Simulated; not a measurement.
# EuAl4: parallel and opposed starts

Does EuAl4 prefer parallel or opposed moments?

Main program and level: unnamed code; PBE; plane-wave spin-polarised DFT, collinear, default PAW files, self-consistent single point.

Experimental background.

For EuAl4, tetragonal BaAl4-type (self-flux grown single crystal, 1.8 K), “Charge density wave behavior and order-disorder in the antiferromagnetic metallic series Eu(Ga1-xAlx)4” (2018, arxiv:1804.02076) gives, by magnetisation isotherms up to 7 T: moment (saturation moment per Eu2+) 7 μB [field-saturated moment, rounded value stated collectively for all compounds except x = 0 …].

Most raw output is cut from this account.

In doubt: warnings of the run leave room for a lower electronic state (steps 3, 4, 5), so energies may not be the lowest and differences between runs may mislead; couplings from runs with rigid moments are approximate, which bears on exchange couplings and what follows from them.

### 1. The structure

The structure is tetragonal, space group I4/mmm (No. 139). Conventional cell: a = 4.336 Å, b = 4.336 Å, c = 11.192 Å, α = 90.00°, β = 90.00°, γ = 90.00°. Eu has 16 Al at 3.32 to 3.54 Å nearest. Nearest to Al lie 8 Al at 2.65 to 3.07 Å and 4 Eu at 3.54 Å. Nearest to Al lie 5 Al at 2.56 to 2.65 Å and 4 Eu at 3.32 Å. Farther neighbours are not listed.

Structure file:

```cif
data_structure
_symmetry_space_group_name_H-M 'P 1'
_symmetry_Int_Tables_number 1
_cell_length_a 6.3808
_cell_length_b 6.3808
_cell_length_c 6.3808
_cell_angle_alpha 140.276
_cell_angle_beta 140.276
_cell_angle_gamma 57.435
_cell_volume 105.20
loop_
_atom_site_label
_atom_site_type_symbol
_atom_site_fract_x
_atom_site_fract_y
_atom_site_fract_z
_atom_site_occupancy
Eu1 Eu 0.00000 0.00000 0.00000 1
Al2 Al 0.75000 0.25000 0.50000 1
Al3 Al 0.25000 0.75000 0.50000 1
Al4 Al 0.61422 0.61422 0.00000 1
Al5 Al 0.38578 0.38578 0.00000 1
```

### 2. Order 1, typed as ferro +

The density is converged from the given moments; the state reached depends on that start.

All moments start parallel, the simplest order.

The input, input.yaml:

```yaml
crystal:
  lattice:
    - [-2.16793605, 2.16793605, 5.59596076]
    - [2.16793605, -2.16793605, 5.59596076]
    - [2.16793605, 2.16793605, -5.59596076]
  atoms:
    - { symbol: Eu, position: [0.0, 0.0, 0.0], spin: 7.0 }
    - { symbol: Al, position: [0.75, 0.25, 0.5] }
    - { symbol: Al, position: [0.25, 0.75, 0.5] }
    - { symbol: Al, position: [0.61421814, 0.61421814, 0.0] }
    - { symbol: Al, position: [0.38578186, 0.38578186, 0.0] }
magnetization:
  spin_polarized: true
kpoints:
  mp_grid: { grid: [14, 14, 14] }
hamiltonian:
  xc: pbe
scf:
  occupations: { method: fermi_dirac, width: 0.05 }
checkpoint:
  write: ground.run
  compress: false
  write_wavefunctions: false
  write_every: 100000
```

Run with:

```sh
$ dft run input.yaml --threads 4 --pin off --max-ram 8192MiB --backend cpu --events-out ev --progress --plain --runs-dir out
```

Run time: 26 s. Hardware: 4 threads of Arm Neoverse V2, shared host; peak memory 1.1 GiB; 82 s of CPU time.

Site moment by atom:

```csv
atom,site moment (μB)
Eu1,6.77
Al2,-0.02
Al3,-0.02
Al4,-0.01
Al5,-0.01
```

The run ends ferromagnetic, with moments up to 6.77 μB.

### 3. Run 2 (antiferro q=(0,0,1/2) +−)

Wavevectors q are in fractions of the reciprocal vectors of the first cell as typed.

Now an order with opposed moments, at the same cutoff and smearing.

This order needs a doubled cell of 10 atoms.

input.yaml, the sections that differ from step 2:

```yaml
crystal:
  lattice:
    - [-2.16793605, 2.16793605, 5.59596076]
    - [2.16793605, -2.16793605, 5.59596076]
    - [4.3358721, 4.3358721, -11.19192152]
  atoms:
    - { symbol: Eu, position: [0.0, 0.0, 0.0], spin: 7.0 }
    - { symbol: Eu, position: [0.0, 0.0, 0.5], spin: -7.0 }
    - { symbol: Al, position: [0.75, 0.25, 0.25] }
    - { symbol: Al, position: [0.75, 0.25, 0.75] }
    - { symbol: Al, position: [0.25, 0.75, 0.25] }
    - { symbol: Al, position: [0.25, 0.75, 0.75] }
    - { symbol: Al, position: [0.61421814, 0.61421814, 0.0] }
    - { symbol: Al, position: [0.61421814, 0.61421814, 0.5] }
    - { symbol: Al, position: [0.38578186, 0.38578186, 0.0] }
    - { symbol: Al, position: [0.38578186, 0.38578186, 0.5] }
kpoints:
  mp_grid: { grid: [14, 14, 7] }
# magnetization, hamiltonian, scf, checkpoint: as in step 2
```

Elapsed: 66 s, on 4 threads; peak memory 2.6 GiB; 4.1 min of CPU time.

Site moment by atom:

```csv
atom,site moment (μB)
Eu1,6.77
Eu2,-6.77
Al3,0.00
Al4,0.00
Al5,0.00
Al6,0.00
Al7,0.00
Al8,0.00
Al9,0.00
Al10,0.00
```

The run ends antiferromagnetic, with moments up to 6.77 μB, 1.10 meV an atom above the first run in free energy.

### 4. Order 3, typed as antiferro q=(1/2,1/2,1/2) +−

A self-consistent run from these starting moments shows which magnetic state they lead to.

The cell is doubled to 10 atoms to hold this order.

This run holds the same structure in another cell (a 6.381 → 12.762 Å, b 6.381 → 11.192 Å, c 12.762 → 4.336 Å, α 140.3 → 90.0°, β 140.3 → 70.1°, γ 57.4 → 28.7°).

input.yaml, the sections that differ from step 3:

```yaml
crystal:
  lattice:
    - [-4.3358721, 4.3358721, 11.19192152]
    - [0.0, 0.0, 11.19192152]
    - [0.0, 4.3358721, 0.0]
  atoms:
    - { symbol: Eu, position: [0.0, 0.0, 0.0], spin: 7.0 }
    - { symbol: Eu, position: [0.5, 0.0, 0.0], spin: -7.0 }
    - { symbol: Al, position: [0.0, 0.25, 0.5] }
    - { symbol: Al, position: [0.5, 0.25, 0.5] }
    - { symbol: Al, position: [0.5, 0.75, 0.5] }
    - { symbol: Al, position: [0.0, 0.75, 0.5] }
    - { symbol: Al, position: [0.0, 0.61421814, 0.0] }
    - { symbol: Al, position: [0.5, 0.61421814, 0.0] }
    - { symbol: Al, position: [0.0, 0.38578186, 0.0] }
    - { symbol: Al, position: [0.5, 0.38578186, 0.0] }
kpoints:
  mp_grid: { grid: [7, 14, 14] }
# magnetization, hamiltonian, scf, checkpoint: as in step 3
```

Elapsed: 43 s, on 4 threads; peak memory 1.9 GiB.

Site moment by atom:

```csv
atom,site moment (μB)
Eu1,6.77
Eu2,-6.77
Al3,0.00
Al4,0.00
Al5,0.00
Al6,0.00
Al7,0.00
Al8,0.00
Al9,0.00
Al10,0.00
```

The run ends antiferromagnetic, with moments up to 6.77 μB, 1.29 meV an atom above the first run in free energy.

### 5. Start 4: antiferro q=(0,1/2,0) +−

This order needs a doubled cell of 10 atoms.

This run holds the same structure in another cell (a 12.762 → 6.381 Å, b 11.192 → 12.762 Å, c 4.336 → 6.381 Å, α 90.0 → 140.3°, β 70.1 → 140.3°, γ 28.7 → 57.4°).

input.yaml, the sections that differ from step 4:

```yaml
crystal:
  lattice:
    - [-2.16793605, 2.16793605, 5.59596076]
    - [4.3358721, -4.3358721, 11.19192152]
    - [2.16793605, 2.16793605, -5.59596076]
  atoms:
    - { symbol: Eu, position: [0.0, 0.0, 0.0], spin: 7.0 }
    - { symbol: Eu, position: [0.0, 0.5, 0.0], spin: -7.0 }
    - { symbol: Al, position: [0.75, 0.125, 0.5] }
    - { symbol: Al, position: [0.75, 0.625, 0.5] }
    - { symbol: Al, position: [0.25, 0.375, 0.5] }
    - { symbol: Al, position: [0.25, 0.875, 0.5] }
    - { symbol: Al, position: [0.61421814, 0.30710907, 0.0] }
    - { symbol: Al, position: [0.61421814, 0.80710907, 0.0] }
    - { symbol: Al, position: [0.38578186, 0.19289093, 0.0] }
    - { symbol: Al, position: [0.38578186, 0.69289093, 0.0] }
kpoints:
  mp_grid: { grid: [14, 7, 14] }
# magnetization, hamiltonian, scf, checkpoint: as in step 4
```

Run time: 100 s. Hardware: 4 threads; peak memory 3.6 GiB.

The run ends antiferromagnetic, with moments up to 6.76 μB, 2.14 meV an atom above the first run in free energy.

### 6. Ranking

Lowest of the starts tried; no proof of the ground state. Ranking, by row:

```csv
typed order,final state,order kept,energy over the lowest (meV an atom),energy (meV a magnetic atom),largest moment (μB),net moment (μB a cell),atoms
ferro +,ferromagnetic,yes,0,0,6.772,6.939,5
"antiferro q=(0,0,1/2) +-",antiferromagnetic,yes,1.1,5.499,6.768,0,10
"antiferro q=(1/2,1/2,1/2) +-",antiferromagnetic,yes,1.289,6.444,6.771,0,10
"antiferro q=(0,1/2,0) +-",antiferromagnetic,yes,2.137,10.69,6.761,0,10
```

### 7. Do the couplings give these energies?

Couplings from a run on the lowest state (rigid moments), for some of the shells:

```csv
pair,distance (Å),mean J (meV),range within the shell (meV)
Eu–Eu,4.34,0.542,0
Eu–Eu,6.13,0.456,0
Eu–Eu,6.38,0.312,0
Eu–Eu,8.67,-0.0330,0
Eu–Eu,8.85,0.105,0
Eu–Eu,9.70,-0.0122,0
```

With E = −Σ J e·e over ordered pairs, summed pair by pair out to 10.77 Å, the orders cost (meV a magnetic atom):

```csv
typed order,self-consistent,from the couplings
ferro +,0.0,0.0
"antiferro q=(0,0,1/2) +-",5.5,6.9
"antiferro q=(1/2,1/2,1/2) +-",6.4,5.6
"antiferro q=(0,1/2,0) +-",10.7,8.5
```

### 8. What came out

```
lowest state found                : ferromagnetic (typed ferro +)
largest site moment in that state : 6.77 μB
net moment a cell in that state   : 6.94 μB
next state                        : antiferromagnetic, 5.50 meV a magnetic atom higher
```

**Reading.** Of the runs that finished, the ferromagnetic state from the start «ferro +» lies lowest, with moments up to 6.77 μB, 5.5 meV a magnetic atom below the next, an antiferromagnetic state. The moments on Eu change by no more than 1 % between the orders, so they keep their size. A coupling run on the lowest state with moments reads a negative rotation (-0.10 meV a cell at q = (0.06, -0.06, 0.06) of its cell, a point of a coarse mesh), so another order, collinear or not, may lie lower; for orders in the ranking the self-consistent energies outweigh this reading. The couplings rank the orders otherwise than the self-consistent runs; why was not tested.

What this leaves open: Only free energies at a smearing of 0.05 eV are compared; with states at the Fermi level the differences shift at zero width. Only the starts of this study were tried, which is no proof of the ground state: further patterns and wavevectors are not in the ranking. Computed site moments are spin alone, and a bulk measurement is set against the net moment of the parallel state; measured ones hold the orbital part as well. The cell is a computed entry of a database, at its computed volume; whether it is the phase that this substance takes at low temperature was not checked, so the results belong to this structure alone. Without a U the 4f levels lie too near the Fermi level, which distorts moments, couplings and any orbital moment. The 4f shell is half filled, so it carries no orbital moment to first order.

Comparison with the measured values:

```
                                     quantity  measured            PBE
moment (net of the parallel state, a Eu) (μB)         7  6.94 (-0.9 %)
```

Measured values from arxiv:1804.02076 (2018).

Verdict: The moment is off by -0.9 %. No cell relaxation is part of this session.

[Logs and program files are shortened in this print: banners, set-up blocks, solver, clock and traceback lines can be left out without a mark of their own.]

[Logs are printed without paths, hosts, clocks, repeated set-up lines and the standing remarks that a program may print on its own settings, such as how far it seeks lower states.]

[Hosts, paths, dates, database ids (printed as entryN), source tags and the programs' standing remarks are cut or masked in the printed files.]

[Where a cell is said to come from a database of computed structures, the database is the Materials Project.]
